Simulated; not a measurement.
## The antisite S_N in Li9S3N (Pm-3m) at charge +1

Aim: the structure, spin and electronic states of S_N in Li9S3N (Pm-3m) with charge +1. The model is a cell of 104 host atoms with 1 N taken out and 1 S put in.

Main program and level: unnamed code; plane-wave PAW DFT, PBEsol and LDA; relaxation and single points of a defect supercell at fixed charge in a uniform background.

## Step 1: Set-up

The cell holds 104 atoms: 72 Li, 25 S and 7 N. Cell: a = 10.909 Å, b = 10.909 Å, c = 10.909 Å, α = 90.0°, β = 90.0°, γ = 90.0°. It derives from Li9S3N (space group Pm-3m). Nearest the centre at fractional (0.500, 0.500, 0.500): S104 at 0.00 Å, Li3 at 2.05 Å, Li27 at 2.05 Å, Li19 at 2.05 Å, Li60 at 2.05 Å, Li93 at 2.05 Å, Li69 at 2.05 Å, Li44 at 2.05 Å. The cell carries charge +1.

The host's dielectric constants go in as inputs: 4.54 for the electrons alone, 11.18 with the ions, from a response run on this crystal (DFPT, PBEsol) at that run's own cell.

The cell's shortest repeat is 10.9 Å.

## Step 2: Relaxation, PBEsol

Each atom starts 0.05 Å or so off its site in a random direction: a symmetric start keeps its symmetry, and would miss off-centre moves and Jahn–Teller distortions. Forces are taken at one point at (¼, ¼, ¼). The cell holds 1 electron fewer than the neutral one, with a uniform background that keeps it neutral on the whole.

The input, qp1.relax/input.yaml:

```yaml
crystal:
  lattice:
    - [10.90945604, 0.0, 0.0]
    - [0.0, 10.90945604, 0.0]
    - [0.0, 0.0, 10.90945604]
  atoms:
    - { symbol: Li, position: [0.39151863, 0.10848137, 0.39151863] }
    - { symbol: Li, position: [0.10848137, 0.10848137, 0.10848137] }
    - { symbol: Li, position: [0.39151863, 0.39151863, 0.39151863] }
    - { symbol: Li, position: [0.10848137, 0.39151863, 0.10848137] }
    - { symbol: Li, position: [0.39151863, 0.10848137, 0.10848137] }
    - { symbol: Li, position: [0.39151863, 0.39151863, 0.10848137] }
    - { symbol: Li, position: [0.25, 0.25, 0.25] }
    - { symbol: Li, position: [0.10848137, 0.39151863, 0.39151863] }
    - { symbol: Li, position: [0.10848137, 0.10848137, 0.39151863] }
    - { symbol: S, position: [0.25, 0.25, 0.0] }
    - { symbol: S, position: [0.0, 0.25, 0.25] }
    - { symbol: S, position: [0.25, 0.0, 0.25] }
    - { symbol: "N", position: [0.0, 0.0, 0.0] }
    - { symbol: Li, position: [0.39151863, 0.10848137, 0.89151863] }
    - { symbol: Li, position: [0.10848137, 0.10848137, 0.60848137] }
    - { symbol: Li, position: [0.39151863, 0.39151863, 0.89151863] }
    - { symbol: Li, position: [0.10848137, 0.39151863, 0.60848137] }
    - { symbol: Li, position: [0.39151863, 0.10848137, 0.60848137] }
    - { symbol: Li, position: [0.39151863, 0.39151863, 0.60848137] }
    - { symbol: Li, position: [0.25, 0.25, 0.75] }
    - { symbol: Li, position: [0.10848137, 0.39151863, 0.89151863] }
    - { symbol: Li, position: [0.10848137, 0.10848137, 0.89151863] }
    - { symbol: S, position: [0.25, 0.25, 0.5] }
    - { symbol: S, position: [0.0, 0.25, 0.75] }
    - { symbol: S, position: [0.25, 0.0, 0.75] }
    - { symbol: "N", position: [0.0, 0.0, 0.5] }
    - { symbol: Li, position: [0.39151863, 0.60848137, 0.39151863] }
    - { symbol: Li, position: [0.10848137, 0.60848137, 0.10848137] }
    - { symbol: Li, position: [0.39151863, 0.89151863, 0.39151863] }
    - { symbol: Li, position: [0.10848137, 0.89151863, 0.10848137] }
    - { symbol: Li, position: [0.39151863, 0.60848137, 0.10848137] }
    - { symbol: Li, position: [0.39151863, 0.89151863, 0.10848137] }
    - { symbol: Li, position: [0.25, 0.75, 0.25] }
    - { symbol: Li, position: [0.10848137, 0.89151863, 0.39151863] }
    - { symbol: Li, position: [0.10848137, 0.60848137, 0.39151863] }
    - { symbol: S, position: [0.25, 0.75, 0.0] }
    - { symbol: S, position: [0.0, 0.75, 0.25] }
    - { symbol: S, position: [0.25, 0.5, 0.25] }
    - { symbol: "N", position: [0.0, 0.5, 0.0] }
    - { symbol: Li, position: [0.39151863, 0.60848137, 0.89151863] }
    - { symbol: Li, position: [0.10848137, 0.60848137, 0.60848137] }
    - { symbol: Li, position: [0.39151863, 0.89151863, 0.89151863] }
    - { symbol: Li, position: [0.10848137, 0.89151863, 0.60848137] }
    - { symbol: Li, position: [0.39151863, 0.60848137, 0.60848137] }
    - { symbol: Li, position: [0.39151863, 0.89151863, 0.60848137] }
    - { symbol: Li, position: [0.25, 0.75, 0.75] }
    - { symbol: Li, position: [0.10848137, 0.89151863, 0.89151863] }
    - { symbol: Li, position: [0.10848137, 0.60848137, 0.89151863] }
    - { symbol: S, position: [0.25, 0.75, 0.5] }
    - { symbol: S, position: [0.0, 0.75, 0.75] }
    - { symbol: S, position: [0.25, 0.5, 0.75] }
    - { symbol: "N", position: [0.0, 0.5, 0.5] }
    - { symbol: Li, position: [0.89151863, 0.10848137, 0.39151863] }
    - { symbol: Li, position: [0.60848137, 0.10848137, 0.10848137] }
    - { symbol: Li, position: [0.89151863, 0.39151863, 0.39151863] }
    - { symbol: Li, position: [0.60848137, 0.39151863, 0.10848137] }
    - { symbol: Li, position: [0.89151863, 0.10848137, 0.10848137] }
    - { symbol: Li, position: [0.89151863, 0.39151863, 0.10848137] }
    - { symbol: Li, position: [0.75, 0.25, 0.25] }
    - { symbol: Li, position: [0.60848137, 0.39151863, 0.39151863] }
    - { symbol: Li, position: [0.60848137, 0.10848137, 0.39151863] }
    - { symbol: S, position: [0.75, 0.25, 0.0] }
    - { symbol: S, position: [0.5, 0.25, 0.25] }
    - { symbol: S, position: [0.75, 0.0, 0.25] }
    - { symbol: "N", position: [0.5, 0.0, 0.0] }
    - { symbol: Li, position: [0.89151863, 0.10848137, 0.89151863] }
    - { symbol: Li, position: [0.60848137, 0.10848137, 0.60848137] }
    - { symbol: Li, position: [0.89151863, 0.39151863, 0.89151863] }
    - { symbol: Li, position: [0.60848137, 0.39151863, 0.60848137] }
    - { symbol: Li, position: [0.89151863, 0.10848137, 0.60848137] }
    - { symbol: Li, position: [0.89151863, 0.39151863, 0.60848137] }
    - { symbol: Li, position: [0.75, 0.25, 0.75] }
    - { symbol: Li, position: [0.60848137, 0.39151863, 0.89151863] }
    - { symbol: Li, position: [0.60848137, 0.10848137, 0.89151863] }
    - { symbol: S, position: [0.75, 0.25, 0.5] }
    - { symbol: S, position: [0.5, 0.25, 0.75] }
    - { symbol: S, position: [0.75, 0.0, 0.75] }
    - { symbol: "N", position: [0.5, 0.0, 0.5] }
    - { symbol: Li, position: [0.89151863, 0.60848137, 0.39151863] }
    - { symbol: Li, position: [0.60848137, 0.60848137, 0.10848137] }
    - { symbol: Li, position: [0.89151863, 0.89151863, 0.39151863] }
    - { symbol: Li, position: [0.60848137, 0.89151863, 0.10848137] }
    - { symbol: Li, position: [0.89151863, 0.60848137, 0.10848137] }
    - { symbol: Li, position: [0.89151863, 0.89151863, 0.10848137] }
    - { symbol: Li, position: [0.75, 0.75, 0.25] }
    - { symbol: Li, position: [0.60848137, 0.89151863, 0.39151863] }
    - { symbol: Li, position: [0.60848137, 0.60848137, 0.39151863] }
    - { symbol: S, position: [0.75, 0.75, 0.0] }
    - { symbol: S, position: [0.5, 0.75, 0.25] }
    - { symbol: S, position: [0.75, 0.5, 0.25] }
    - { symbol: "N", position: [0.5, 0.5, 0.0] }
    - { symbol: Li, position: [0.89151863, 0.60848137, 0.89151863] }
    - { symbol: Li, position: [0.60848137, 0.60848137, 0.60848137] }
    - { symbol: Li, position: [0.89151863, 0.89151863, 0.89151863] }
    - { symbol: Li, position: [0.60848137, 0.89151863, 0.60848137] }
    - { symbol: Li, position: [0.89151863, 0.60848137, 0.60848137] }
    - { symbol: Li, position: [0.89151863, 0.89151863, 0.60848137] }
    - { symbol: Li, position: [0.75, 0.75, 0.75] }
    - { symbol: Li, position: [0.60848137, 0.89151863, 0.89151863] }
    - { symbol: Li, position: [0.60848137, 0.60848137, 0.89151863] }
    - { symbol: S, position: [0.75, 0.75, 0.5] }
    - { symbol: S, position: [0.5, 0.75, 0.75] }
    - { symbol: S, position: [0.75, 0.5, 0.75] }
    - { symbol: S, position: [0.5, 0.5, 0.5] }
  host:
    repeats: [2, 2, 2]
    atoms:
      - { symbol: Li, position: [0.78303726, 0.21696274, 0.78303726] }
      - { symbol: Li, position: [0.21696274, 0.21696274, 0.21696274] }
      # ... 11 more atoms of the perfect host
total_charge: 1
basis:
  ecutwfc: 420
  xc_grid: 2
hamiltonian:
  xc: pbesol
kpoints:
  mp_grid: { grid: [1, 1, 1], shift: [0.25, 0.25, 0.25] }
scf:
  occupations: { method: fixed }
  max_iter: 60
output:
  forces: true
  charged_corrections:
    epsilon: 4.54
    static_epsilon: 11.18
    defect_position: [0.5, 0.5, 0.5]
relax:
  f_tol: 0.02
  max_steps: 80
  random_displacement: { amplitude: 0.05, seed: 7851 }
checkpoint:
  write: "../qp1.relax.run"
  compress: false
  write_wavefunctions: true
  write_every: 100000
```

The run is started by

```sh
$ dft run input.yaml --threads 4 --pin off --max-ram 7536MiB --backend cpu --events-out ev --progress --plain --runs-dir out
```

Numbers of over 12 decimals in the logs are rounded to 6 here.

The program printed:

```text
[... repeated set-up lines and file paths are left out, and long positions are rounded to six places ...]
Engine: dft, aarch64-unknown-linux-gnu
Pseudopotentials: kind: paw
Pseudopotential: Li, paw, valence charge 3, recommended cutoff 420 eV (normal), Li.paw
Pseudopotential: S, paw, valence charge 6, recommended cutoff 420 eV (normal), S.paw
Pseudopotential: N, paw, valence charge 5, recommended cutoff 420 eV (normal), N.paw
Functional definition: PBEsol
  exchange = pbesol_x
  correlation = pbesol_c
Crystal: 104 atoms, lattice volume = 1298.402 Å³
Basis set: ecut = 420 eV, 25413 PW (Γ), exchange–correlation on 150×150×150 points (8 copies of the dense FFT grid, shifted against one another)
Bands: 304, of which v1, the nominal top of the filled ones, is band 200 counted from 1 (199 counted from 0)
Symmetry: 1 space group operations
k-points: 1
Non-local potential: Li, projectors of the file, l = 0: 3, l = 1: 2, l = 2: 1
Non-local potential: S, projectors of the file, l = 0: 2, l = 1: 2, l = 2: 2
Non-local potential: N, projectors of the file, l = 0: 2, l = 1: 2, l = 2: 1
PAW form: soft (Blöchl's): semilocal exchange-correlation on the pseudo side does not see the compensation charge
PAW frozen core: S, regenerated for the run's functional, and the local potential with it (the file was generated under x = pbe(κ = 0.804, μ = 0.219515), c = pbe(β = 0.066725))
PAW frozen core: N, regenerated for the run's functional, and the local potential with it (the file was generated under x = pbe(κ = 0.804, μ = 0.219515), c = pbe(β = 0.066725))
PAW one-centre angular grid: Li, 110 points (default); XC on 64 Gauss nodes
PAW one-centre angular grid: S, 110 points (default); XC on 64 Gauss nodes
PAW one-centre angular grid: N, 110 points (default); XC on 64 Gauss nodes
Initial density: superposition of atomic densities (neutral atoms scaled as one to the charged cell's electrons: chi_scale 0, normalization atom), corrected by the library's trained network
Initial wavefunctions: pseudopotential atomic-orbital guess
Functional: x = pbesol(κ = 0.804, μ = 0.123457), c = pbesol(β = 0.046)
SCF iter   1: F=—  HF=-39502.689532 eV  |F-HF|=—  |Δ(HF+E_count)|=         —  Δρ=4.03e-3  dr2=3.52e-1  ethr=1.77e-3  ⟨swp⟩=5.0  Hψ=1017  notcnv=0  defer=101
preconditioner: auto → Resta (q_TF=auto, 2.242 Å⁻¹)  ε∞=3.3  [insulator: Δε(μ)=2.460 eV  Ē_g=10.853 eV  n_scr=250 (ndim 8)  ℏωp=16.5 eV  f_vac=0.000  ε∞_Penn≈3.3]
SCF iter   2: F=—  HF=-39502.570929 eV  |F-HF|=—  |Δ(HF+E_count)|=   1.19e-1  Δρ=1.83e-3  dr2=6.56e-2  ethr=8.79e-5  ⟨swp⟩=2.0  Hψ=417  notcnv=0  defer=102
SCF iter   3: F=—  HF=-39502.552557 eV  |F-HF|=—  |Δ(HF+E_count)|=   1.84e-2  Δρ=1.01e-3  dr2=2.06e-2  ethr=1.64e-5  ⟨swp⟩=3.0  Hψ=313  notcnv=0  defer=102
SCF iter   4: F=—  HF=-39502.547199 eV  |F-HF|=—  |Δ(HF+E_count)|=   5.36e-3  Δρ=2.84e-4  dr2=1.59e-3  ethr=5.16e-6  ⟨swp⟩=2.0  Hψ=311  notcnv=0  defer=102
SCF iter   5: F=—  HF=-39502.545637 eV  |F-HF|=—  |Δ(HF+E_count)|=   1.56e-3  Δρ=8.97e-5  dr2=1.41e-4  ethr=3.98e-7  ⟨swp⟩=2.0  Hψ=432  notcnv=0  defer=102
SCF iter   6: F=—  HF=-39502.545625 eV  |F-HF|=—  |Δ(HF+E_count)|=   1.17e-5  Δρ=6.27e-5  dr2=6.13e-5  ethr=3.52e-8  ⟨swp⟩=2.0  Hψ=309  notcnv=0  defer=102
SCF iter   7: F=-39502.545612 eV  HF=-39502.545615 eV  |F-HF|=3.36e-6  |Δ(HF+E_count)|=   9.82e-6  Δρ=1.79e-5  dr2=5.05e-6  ethr=2.50e-9  ⟨swp⟩=2.0  Hψ=745  notcnv=0
SCF 1 converged in 7 iterations: F = -39502.545612 eV  dr2 = 5.05e-6
  greatest PAW one-centre occupation: 1.000 electrons in one spin orbital (limit 2), on the Li atom at site 86 (counted from 0), in its partial waves of l = 0
relax step   1: F+E_penalty+E_count = -39502.54561211 eV  Δ(F+E_penalty+E_count) = +0.000e0 eV  max|allowed force component| = 1.855e0 eV/Å  Δτ_max = 0.0000 Å  (7 SCF iters, dr2 threshold 1.00e-5 eV, accepted)
[... the SCF cycles and remarks between the steps are left out from here to the last step ...]
relax step   2: F+E_penalty+E_count = -39504.84071272 eV  Δ(F+E_penalty+E_count) = -2.295e0 eV  max|allowed force component| = 8.516e-1 eV/Å  Δτ_max = 0.1463 Å  (6 SCF iters, dr2 threshold 1.00e-4 eV, accepted)
relax step   3: F+E_penalty+E_count = -39505.64933530 eV  Δ(F+E_penalty+E_count) = -8.086e-1 eV  max|allowed force component| = 2.761e-2 eV/Å  Δτ_max = 0.1701 Å  (7 SCF iters, dr2 threshold 4.53e-5 eV, accepted)
relax step   4: F+E_penalty+E_count = -39505.64933617 eV  Δ(F+E_penalty+E_count) = -8.611e-7 eV  max|allowed force component| = 2.755e-2 eV/Å  Δτ_max = 0.0000 Å  (4 SCF iters, accepted)
SCF iter   1: F=—  HF=-39505.653172 eV  |F-HF|=—  |Δ(HF+E_count)|=         —  Δρ=3.61e-4  dr2=2.62e-3  ethr=5.43e-6  ⟨swp⟩=5.0  Hψ=521  notcnv=0  defer=102
SCF iter   2: F=—  HF=-39505.652858 eV  |F-HF|=—  |Δ(HF+E_count)|=   3.14e-4  Δρ=1.90e-4  dr2=4.18e-4  ethr=6.55e-7  ⟨swp⟩=2.0  Hψ=415  notcnv=0  defer=101
SCF iter   3: F=—  HF=-39505.652803 eV  |F-HF|=—  |Δ(HF+E_count)|=   5.41e-5  Δρ=8.58e-5  dr2=1.09e-4  ethr=1.05e-7  ⟨swp⟩=2.0  Hψ=310  notcnv=0  defer=97
SCF iter   4: F=—  HF=-39505.652807 eV  |F-HF|=—  |Δ(HF+E_count)|=   3.65e-6  Δρ=1.64e-5  dr2=3.74e-6  ethr=2.73e-8  ⟨swp⟩=2.0  Hψ=310  notcnv=0  defer=97
SCF iter   5: F=—  HF=-39505.651278 eV  |F-HF|=—  |Δ(HF+E_count)|=   1.53e-3  Δρ=5.59e-6  dr2=4.21e-7  ethr=9.36e-10  ⟨swp⟩=2.0  Hψ=407  notcnv=0  defer=97
SCF iter   6: F=—  HF=-39505.651278 eV  |F-HF|=—  |Δ(HF+E_count)|=   4.42e-8  Δρ=3.63e-6  dr2=1.93e-7  ethr=2.50e-11  ⟨swp⟩=4.0  Hψ=811  notcnv=0
SCF iter   7: F=-39505.651278 eV  HF=-39505.651278 eV  |F-HF|=1.96e-9  |Δ(HF+E_count)|=   1.46e-8  Δρ=8.36e-7  dr2=1.01e-8  ethr=2.50e-11  ⟨swp⟩=3.0  Hψ=636  notcnv=0
SCF 5 converged in 7 iterations: F = -39505.651278 eV  dr2 = 1.01e-8
relax step   5: F+E_penalty+E_count = -39505.65127780 eV  Δ(F+E_penalty+E_count) = -1.942e-3 eV  max|allowed force component| = 5.386e-3 eV/Å  Δτ_max = 0.0087 Å  (7 SCF iters, accepted)
NSCF: frozen V_eff on 1 k-points
the band table was solved once a step of the walk had ended and its energy, with any forces and stress, was formed, with the checks that follow a solve (1462 applications of the Hamiltonian). They found nothing against the state; [...]
SCF converged after 7 iterations
Free energy (F): -39505.651278 eV
Harris-Foulkes:  -39505.651278 eV  (|F-HF|=1.96e-9)
Internal energy: -39505.651278 eV  (E = F + TS)
E sigma→0 (E₀):  -39505.651278 eV
Fermi energy:    3.725304 eV
--- Per-component energies (eV) ---
  E_band       = -5922.169246
  E_kinetic    = 5233.833271
  E_local      = -12580.044673  (includes V_loc(G=0)·N_el)
  E_nonlocal   = -1351.829167
  E_hartree    = 3825.302621
  E_xc         = -3634.345715
  E_vxc        = -3775.561718  (∫ρ·V_xc dr)
  E_paw        = -16873.416841  (= ΣΔE_a)
  E_vpaw       = -1099.172028  (= ΣTr[D̂ρ^β])
  E_aug_tail   = 0.002105  (compensation charges beyond the density's cutoff)
  E_ewald      = -14126.898303
  E_core_change = 1.745424  (= ΣΔE_core)
  E_smearing   = -0.000000  (= −TS)
  E_closure    = 0.000000  (closes the sum)
  E_deformation_potential = 14.137390  (in the stress; not in F)
  Σ components = -39505.651278   (vs F -39505.651278, Δ=0.00e0)
--- Forces (eV/Å), atoms counted from 1 ---
  atom   1  Li    -0.00091313     0.00301044    -0.00156168
  atom   2  Li     0.00197095     0.00024201     0.00041664
  atom   3  Li     0.00299637     0.00146608     0.00173775
  [... 15 atoms left out ...]
  atom  19  Li     0.00538619     0.00294640    -0.00244688
  [... 7 atoms left out ...]
  atom  27  Li     0.00271485    -0.00277835     0.00373318
  [... 16 atoms left out ...]
  atom  44  Li     0.00288701    -0.00389749    -0.00423038
  [... 6 atoms left out ...]
  atom  51  S      0.00118201     0.00124797    -0.00126151
  [... 8 atoms left out ...]
  atom  60  Li    -0.00153188     0.00297646     0.00230849
  [... 8 atoms left out ...]
  atom  69  Li    -0.00337117     0.00161322    -0.00311388
  [... 17 atoms left out ...]
  atom  87  Li    -0.00373309    -0.00029665     0.00182107
  [... 5 atoms left out ...]
  atom  93  Li    -0.00120541    -0.00221013    -0.00362544
  [... 10 atoms left out ...]
  atom 104  S     -0.00262087    -0.00200796     0.00225628
  max |Σ_I F_I| component: 8.35e-6 eV/Å
--- Charged-cell corrections in eV (Makov–Payne, q = +1.000 e, ε = 11.180) ---
  F (periodic)     = -39505.651278  (uncorrected; the corrections below are reported, never added to it)
  E_corr1          = +0.167487  (monopole, q²α_M/2εL)
  F Makov-Payne    = -39505.483791  (F + E_corr1; no measured alignment; for a localised charge, not one spread in a band: unchecked)
  no potential alignment in this run, which stands beside a crystal: run the host's input off dft write-host-input, and read the two finished runs by dft place-levels (neither reads a slab, a wire or a sheet, whose cell leaves a vacuum)
--- Band table (eV) ---
  k-point 0: bands = ["-41.4468", "-41.4466", "-41.4466", "-41.4457", [... 296 left out ...] "11.9135", "11.9142", "11.9351", "11.9353"]
--- Relaxed structure (5 steps of the walk, 5 accepted, 0 SCFs on fresh bases) ---
  F+E_penalty+E_count = -39505.65127780 eV   max|allowed force component| = 5.386e-3 eV/Å
  atoms:
    - { symbol: Li, position: [0.390975, 0.107393, 0.391220] }
    - { symbol: Li, position: [0.106926, 0.106715, 0.107142] }
    - { symbol: Li, position: [0.376586, 0.376389, 0.376804] }
    [... 15 atoms left out ...]
    - { symbol: Li, position: [0.376755, 0.376568, 0.623163] }
    [... 7 atoms left out ...]
    - { symbol: Li, position: [0.376800, 0.622771, 0.376901] }
    [... 16 atoms left out ...]
    - { symbol: Li, position: [0.376449, 0.622544, 0.622900] }
    [... 6 atoms left out ...]
    - { symbol: S, position: [0.247538, 0.499502, 0.752113] }
    [... 8 atoms left out ...]
    - { symbol: Li, position: [0.622956, 0.376503, 0.376933] }
    [... 8 atoms left out ...]
    - { symbol: Li, position: [0.622756, 0.376323, 0.622877] }
    [... 17 atoms left out ...]
    - { symbol: Li, position: [0.622766, 0.622418, 0.376704] }
    [... 5 atoms left out ...]
    - { symbol: Li, position: [0.622840, 0.622681, 0.623112] }
    [... 10 atoms left out ...]
    - { symbol: S, position: [0.499762, 0.499559, 0.499905] }
```

The job ended after 1.8 min (4 threads of Arm Neoverse V1, shared host; peak memory 2.2 GiB; 6.9 min of CPU time).

Relaxation path:

```csv
step,energy less that of the first step (eV),largest force component (eV/Å)
1,0.0000,1.8549
2,-2.2951,0.8516
3,-3.1037,0.0276
4,-3.1037,0.0275
5,-3.1057,0.0054
```

The atoms that moved most (Å, from the sites as typed, ahead of the random displacement, the mean shift of all atoms taken out):

```csv
atom,dx,dy,dz,length
Li3,-0.160,-0.160,-0.160,0.277
Li93,0.159,0.160,0.161,0.277
Li44,-0.162,0.159,0.158,0.276
Li19,-0.158,-0.158,0.161,0.276
Li27,-0.158,0.161,-0.159,0.276
Li60,0.160,-0.159,-0.158,0.276
Li69,0.158,-0.161,0.158,0.275
Li87,0.158,0.157,-0.161,0.275
```

The largest force component ends at 0.0054 eV/Å, within the tolerance of 0.02 eV/Å. The energy fell by 3.11 eV, counted from the randomly displaced start.

Neighbours of S104 at the end:

```csv
atom,distance (Å)
Li87,2.325
Li27,2.325
Li69,2.325
Li60,2.326
Li19,2.326
Li44,2.326
Li93,2.327
Li3,2.327
```

[end of part 1 of 2]

[Logs are printed without paths, hosts, clocks, repeated set-up lines and the standing remarks that a program may print on its own settings, such as how far it seeks lower states.]

[Hosts, paths, dates, database ids (printed as entryN), source tags and the programs' standing remarks are cut or masked in the printed files.]

[A defect's name tells the site on which it was built; relaxed atoms can leave that site.]

[For some hosts the program warned that the k-mesh of the response run may be too coarse for force constants and the static dielectric constant; such warnings are not shown here.]
